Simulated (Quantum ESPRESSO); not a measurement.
## SmP: which magnetic order is lowest

Aim: find out which collinear order of SmP costs least.

Method: PBE with U = 6 eV on Sm f (atomic projectors); plane waves with SSSP 1.3 efficiency PBE potentials, no spin-orbit coupling, in Quantum ESPRESSO 7.5.

## 1. Starting point

It takes space group Fm-3m (No. 225, cubic). Conventional cell: a = 5.760 Å, b = 5.760 Å, c = 5.760 Å, α = 90.00°, β = 90.00°, γ = 90.00°. Nearest to Sm lie 6 P at 2.88 Å. Nearest to P lie 6 Sm at 2.88 Å. Farther neighbours are not listed.

The cell comes from the Crystallography Open Database.

## 2. Run 1 (ferro +)

The signs are those of the starting moments on the seeded atoms, the atoms that are given a moment.

pw.in

```
&CONTROL
  calculation = 'scf'
  prefix = 'pwscf'
  outdir = './tmp'
  pseudo_dir = './pseudo'
  disk_io = 'nowf'
/
&SYSTEM
  ibrav = 0
  nat = 2
  ntyp = 2
  ecutwfc = 50
  ecutrho = 400
  nbnd = 20
  occupations = 'smearing'
  smearing = 'fd'
  degauss = 0.00734986
  nspin = 2
  starting_magnetization(1) = 0.3125
  starting_magnetization(2) = 0
/
&ELECTRONS
  conv_thr = 4d-09
  electron_maxstep = 150
  mixing_beta = 0.3
/
ATOMIC_SPECIES
Sm    150.3600 Sm.paw.z_16.atompaw.wentzcovitch.v1.2.upf
P      30.9738 P.pbe-n-rrkjus_psl.1.0.0.UPF
CELL_PARAMETERS angstrom
   0.0000000000    2.8800000000    2.8800000000
   2.8800000000    0.0000000000    2.8800000000
   2.8800000000    2.8800000000    0.0000000000
ATOMIC_POSITIONS crystal
Sm      0.0000000000    0.0000000000    0.0000000000
P       0.5000000000    0.5000000000    0.5000000000
K_POINTS automatic
8 8 8 0 0 0
HUBBARD {atomic}
U Sm-4f 6.0000
```

Started as:

```sh
OMP_NUM_THREADS=1 mpirun -n 2 pw.x -nk 2 -in pw.in > pw.out
```

The program printed:

```text
Program PWSCF v.7.5 starts

     file Sm.paw.z_16.atompaw.wentzcovitch.v1.2.upf: wavefunction(s)  6S 0P 5D 0D 4F 0F renormalized
     Message from routine setup:
     using ibrav=0 with symmetry is DISCOURAGED, use correct ibrav instead

     K-points division:     npool     =       2
     Subspace diagonalization in iterative solution of the eigenvalue problem:

     G-vector sticks info
     --------------------
     sticks:   dense  smooth     PW     G-vecs:    dense   smooth      PW
     Sum        1639     823    253                43655    15473    2637

     Using Slab Decomposition

     bravais-lattice index     =            0
     lattice parameter (alat)  =       7.6967  a.u.
     unit-cell volume          =     322.4067 (a.u.)^3
     number of atoms/cell      =            2
     number of atomic types    =            2
     number of electrons       =        21.00
     number of Kohn-Sham states=           20
     kinetic-energy cutoff     =      50.0000  Ry
     charge density cutoff     =     400.0000  Ry
     scf convergence threshold =      4.0E-09
     mixing beta               =       0.3000
     number of iterations used =            8  plain     mixing
     Exchange-correlation= PBE
                           (   1   4   3   4   0   0   0)
     Hubbard projectors: atomic
     Hubbard parameters of DFT+U (Dudarev formulation) in eV:
     U(Sm-4f) =  6.0000

     Internal variables: lda_plus_u =T, lda_plus_u_kind = 0

     Internal variables: orbital_resolved =F, hub_pot_fix =F, apply_U = F

     celldm(1)=   7.696732  celldm(2)=   0.000000  celldm(3)=   0.000000
     celldm(4)=   0.000000  celldm(5)=   0.000000  celldm(6)=   0.000000

     crystal axes: (cart. coord. in units of alat)
               a(1) = (   0.000000   0.707107   0.707107 )
               a(2) = (   0.707107   0.000000   0.707107 )
               a(3) = (   0.707107   0.707107   0.000000 )

     reciprocal axes: (cart. coord. in units 2 pi/alat)
               b(1) = ( -0.707107  0.707107  0.707107 )
               b(2) = (  0.707107 -0.707107  0.707107 )
               b(3) = (  0.707107  0.707107 -0.707107 )

     PseudoPot. # 1 for Sm read from file:
     Sm.paw.z_16.atompaw.wentzcovitch.v1.2.upf
     Pseudo is Projector augmented-wave + core cor, Zval = 16.0
     Generated using ATOMPAW code
     Shape of augmentation charge: BESSEL
     Using radial grid of 1107 points,  8 beta functions with:
                l(1) =   0
                l(2) =   0
                l(3) =   1
                l(4) =   1
                l(5) =   2
                l(6) =   2
                l(7) =   3
                l(8) =   3
     Q(r) pseudized with 0 coefficients

     PseudoPot. # 2 for P  read from file:
     P.pbe-n-rrkjus_psl.1.0.0.UPF
     Pseudo is Ultrasoft + core correction, Zval =  5.0
     Generated using "atomic" code by A. Dal Corso  v.5.1
     Using radial grid of 1147 points,  6 beta functions with:
                l(1) =   0
                l(2) =   0
                l(3) =   1
                l(4) =   1
                l(5) =   2
                l(6) =   2
     Q(r) pseudized with 0 coefficients

     atomic species   valence    mass     pseudopotential
     Sm               16.00   150.36000     Sm( 1.00)
     P                 5.00    30.97380     P ( 1.00)

     Starting magnetic structure
     atomic species   magnetization
     Sm              0.312
     P               0.000

     48 Sym. Ops., with inversion, found

   Cartesian axes

     site n.     atom                  positions (alat units)
         1        Sm     tau(   1) = (   0.0000000   0.0000000   0.0000000  )
         2        P      tau(   2) = (   0.7071068   0.7071068   0.7071068  )

     number of k points=    29  Fermi-Dirac smearing, width (Ry)=  0.0073
                       cart. coord. in units 2pi/alat
        k(    1) = (   0.0000000   0.0000000   0.0000000), wk =   0.0019531
        k(    2) = (   0.0883883   0.0883883  -0.0883883), wk =   0.0156250
        k(    3) = (   0.1767767   0.1767767  -0.1767767), wk =   0.0156250
        k(    4) = (   0.2651650   0.2651650  -0.2651650), wk =   0.0156250
        k(    5) = (  -0.3535534  -0.3535534   0.3535534), wk =   0.0078125
        [... 24 further k-points ...]

     Dense  grid:    43655 G-vectors     FFT dimensions: (  50,  50,  50)

     Smooth grid:    15473 G-vectors     FFT dimensions: (  36,  36,  36)

     Generating pointlists ...
     new r_m :   0.2917 (alat units)  2.2450 (a.u.) for type    1
     new r_m :   0.2917 (alat units)  2.2450 (a.u.) for type    2

     Initial potential from superposition of free atoms

     starting charge      20.9942, renormalised to      21.0000

     STARTING HUBBARD OCCUPATIONS:

     =================== HUBBARD OCCUPATIONS ===================
     ------------------------ ATOM    1 ------------------------
     Tr[ns(  1)] (up, down, total) =   5.00000  0.00000  5.00000
     Atomic magnetic moment for atom   1 =   5.00000
     [... lines left out ...]
     Number of occupied Hubbard levels =    5.0000

     Atomic wfc used for Hubbard projectors are NOT orthogonalized

     Starting wfcs are   36 randomized atomic wfcs
     Checking if some PAW data can be deallocated...

     Self-consistent Calculation

     iteration #  1     ecut=    50.00 Ry     beta= 0.30
     Davidson diagonalization with overlap
     ethr =  1.00E-02,  avg # of iterations =  2.9

     =================== HUBBARD OCCUPATIONS ===================
     ------------------------ ATOM    1 ------------------------
     Tr[ns(  1)] (up, down, total) =   6.90199  0.01378  6.91577
     Atomic magnetic moment for atom   1 =   6.88821
     [... lines left out ...]
     Number of occupied Hubbard levels =    6.9158

     total energy              =    -617.60643178 Ry
     estimated scf accuracy    <       1.75752584 Ry

     total magnetization       =     7.51 Bohr mag/cell
     absolute magnetization    =     7.51 Bohr mag/cell

     iteration #  2     ecut=    50.00 Ry     beta= 0.30
     Davidson diagonalization with overlap
     ethr =  8.37E-03,  avg # of iterations =  2.5

     total energy              =    -617.70301745 Ry
     estimated scf accuracy    <       4.83556486 Ry

     total magnetization       =     3.89 Bohr mag/cell
     absolute magnetization    =     3.97 Bohr mag/cell

     iteration #  3     ecut=    50.00 Ry     beta= 0.30
     Davidson diagonalization with overlap
     ethr =  8.37E-03,  avg # of iterations =  1.2

     total energy              =    -618.25935802 Ry
     estimated scf accuracy    <       0.14178849 Ry

     total magnetization       =     6.08 Bohr mag/cell
     absolute magnetization    =     6.16 Bohr mag/cell

     [... further iterations left out ...]

     iteration # 32     ecut=    50.00 Ry     beta= 0.30
     Davidson diagonalization with overlap
     ethr =  8.66E-09,  avg # of iterations =  1.1

     total energy              =    -618.28877675 Ry
     estimated scf accuracy    <       0.00000981 Ry

     total magnetization       =     5.41 Bohr mag/cell
     absolute magnetization    =     5.87 Bohr mag/cell

     iteration # 33     ecut=    50.00 Ry     beta= 0.30
     Davidson diagonalization with overlap
     ethr =  8.66E-09,  avg # of iterations =  1.0

     total energy              =    -618.28877793 Ry
     estimated scf accuracy    <       0.00000026 Ry

     total magnetization       =     5.41 Bohr mag/cell
     absolute magnetization    =     5.87 Bohr mag/cell

     iteration # 34     ecut=    50.00 Ry     beta= 0.30
     Davidson diagonalization with overlap
     ethr =  1.25E-09,  avg # of iterations =  1.2

     total energy              =    -618.28877801 Ry
     estimated scf accuracy    <       0.00000002 Ry

     total magnetization       =     5.41 Bohr mag/cell
     absolute magnetization    =     5.87 Bohr mag/cell

     iteration # 35     ecut=    50.00 Ry     beta= 0.30
     Davidson diagonalization with overlap
     ethr =  1.06E-10,  avg # of iterations =  2.3

     Magnetic moment per site  (integrated on atomic sphere of radius R)
     atom   1 (R=0.292)  charge= 13.4253  magn=  5.5036
     atom   2 (R=0.292)  charge=  4.1062  magn= -0.2090

     End of self-consistent calculation

     =================== HUBBARD OCCUPATIONS ===================
     ------------------------ ATOM    1 ------------------------
     Tr[ns(  1)] (up, down, total) =   5.69258  0.02129  5.71387
     Atomic magnetic moment for atom   1 =   5.67129
     [... lines left out ...]
     Number of occupied Hubbard levels =    5.7139

     [... lines left out ...]
     the Fermi energy is     9.9670 ev

!    total energy              =    -618.28877802 Ry
     estimated scf accuracy    <          2.9E-10 Ry
     smearing contrib. (-TS)   =      -0.01735768 Ry
     internal energy E=F+TS    =    -618.27142034 Ry

     The total energy is F=E-TS. E is the sum of the following terms:
     one-electron contribution =     -57.36025401 Ry
     hartree contribution      =      45.43418848 Ry
     xc contribution           =     -23.30899872 Ry
     ewald contribution        =    -134.38009737 Ry
     Hubbard energy            =       0.23901426 Ry
     one-center paw contrib.   =    -448.89527298 Ry

     total magnetization       =     5.41 Bohr mag/cell
     absolute magnetization    =     5.87 Bohr mag/cell

     convergence has been achieved in  35 iterations

=------------------------------------------------------------------------------=
   JOB DONE.
=------------------------------------------------------------------------------=
```

It took 1.9 min on 2 MPI ranks of Arm Neoverse V2, shared host; peak memory 0.59 GiB; 3.9 min of CPU time.

Spin moment in the atom's sphere by atom:

```
atom  spin moment in the atom's sphere (μB)
 Sm1                                   5.50
  P2                                  -0.21
```

This step gave:

| Quantity | Value |
| --- | --- |
| smearing term TS | 0.2362 eV |
| magnetization | 5.406 μB |
| absolute magnetization | 5.867 μB |
| final state | ferromagnetic |

Spin density in the ac plane of the conventional cell at fractional y = 0.000, with atoms of Sm and P within 0.2 Å of it.

Ten even steps from '0' (0.0 e/Å³) to '9' (6.7 e/Å³), each cell a mean:
```
8400000000000026
2100000000000002
0000000000000000
0000000000000000
0000000000000000
0000000000000000
0000001452000000
0000002895000000
0000002684000000
0000000221000000
0000000000000000
0000000000000000
0000000000000000
0000000000000000
5200000000000014
9500000000000028
```
Columns run along a (5.8 Å), rows up along c (5.8 Å), edges of the conventional cell, whose origin can differ from the input's. Atoms in or near the plane, at fractional coordinates: Sm at (0.00, 0.00), Sm at (0.50, 0.50), P at (0.50, 0.00), P at (0.00, 0.50).

Valence density in the ac plane of the conventional cell at fractional y = 0.000, with atoms of Sm and P within 0.2 Å of it. It is the smooth field of the valence electrons, not physical close to the nuclei.

Ten even steps from '0' (0.1 e/Å³) to '9' (8.9 e/Å³), each cell a mean:
```
8510000000000037
4200000000000013
0000000000000000
0000000000000000
0000000000000000
0000000121000000
0000002563100000
0000004896200000
0000003785100000
0000001342000000
0000000000000000
0000000000000000
0000000000000000
2100000000000001
6310000000000025
9620000000000048
```
Columns run along a (5.8 Å), rows up along c (5.8 Å), edges of the conventional cell, whose origin can differ from the input's. Atoms in or near the plane, at fractional coordinates: Sm at (0.00, 0.00), Sm at (0.50, 0.50), P at (0.50, 0.00), P at (0.00, 0.50).

(Continued in part 2 of 3.)

[Logs and program files are shortened in this print: banners, set-up blocks, solver, clock and traceback lines can be left out without a mark of their own.]

[Logs are printed without paths, hosts, clocks, repeated set-up lines and the standing remarks that a program may print on its own settings, such as how far it seeks lower states.]

[Hosts, paths, dates, database ids (printed as entryN), source tags and the programs' standing remarks are cut or masked in the printed files.]

[Where a cell is said to come from a database of computed structures, the database is the Materials Project.]
